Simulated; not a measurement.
# Li2HfF6 (P-31m): refractive index against wavelength

The refractive index of Li2HfF6 (P-31m) along x below the direct gap (7.72 eV on the mesh) is read from one computed spectrum, n = √(Re ε). x, y and z are the Cartesian axes of the input cell.

It takes space group P-31m (No. 162, trigonal). The conventional cell has a = 4.975 Å, b = 4.975 Å, c = 4.645 Å, α = 90.00°, β = 90.00°, γ = 120.00°. Hf on site a has 6 F at 2.02 Å as nearest neighbours. F on site k is surrounded by 1 Hf at 2.02 Å and 2 Li at 2.02 Å. Li on site d is surrounded by 6 F at 2.02 Å.

Method: PBE, independent particles, k-mesh 6×6×5 with interpolation inside its cells, Gaussian parameter 0.1 eV.

Launch of the response step: `dft run input.yaml --threads 4 --pin off --max-ram 8192MiB --backend cpu --events-out ev --progress --plain --runs-dir out`. The run took 36 s, on 4 threads of AMD EPYC 7R13 Processor (Zen 3), on a shared host.

| wavelength (nm) | photon energy E (eV) | n |
| --- | --- | --- |
| 532 | 2.331 | 1.5900 |
| 450 | 2.755 | 1.5973 |
| 405 | 3.061 | 1.6036 |
| 365 | 3.397 | 1.6116 |
| 308 | 4.025 | 1.6302 |
| 266 | 4.661 | 1.6551 |
| 248 | 4.999 | ? |

In the single-oscillator model n² − 1 = E₀E_d/(E₀² − E²), so 1/(n² − 1) = E₀/E_d − E²/(E₀E_d) is linear in E².

Working, on the rows shown:

| x = E² (eV²) | y = 1/(n² − 1) |
| --- | --- |
| 5.43137 | 0.654407 |
| 7.59115 | 0.644593 |
| 9.37179 | 0.636321 |
| 11.5384 | 0.626074 |
| 16.2043 | 0.603299 |
| 21.7255 | 0.574925 |

Means: x̄ = 11.977, ȳ = 0.62327. Σ(x − x̄)(y − ȳ) = -0.8883, Σ(x − x̄)² = 182. Slope = -0.8883 / 182 = -0.004882; intercept = ȳ − slope · x̄ = 0.68174. Turned back into n, the line misses the rows shown by at most 0.00069.

Task: Predict the last column of the withheld row from the fit.

Result: At x = 24.994 the line gives y = 0.55973, that is 1.6693. The run gave 1.6718, so the extrapolation is off by 0.0025, 3 % of the range in the table.

Refitted with all rows, the slope is -0.00497 and the intercept 0.68259. These give E₀ = √(intercept/−slope) = 11.72 eV and E_d = E₀/intercept = 17.2 eV; E₀ is 1.5 times the direct gap. The electronic limit at long wavelengths, without lattice vibrations, is n = √(1 + 1/intercept) = 1.570. Excitons are left out and so are local fields; PBE gaps are as a rule too small. Spin-orbit coupling is left out.
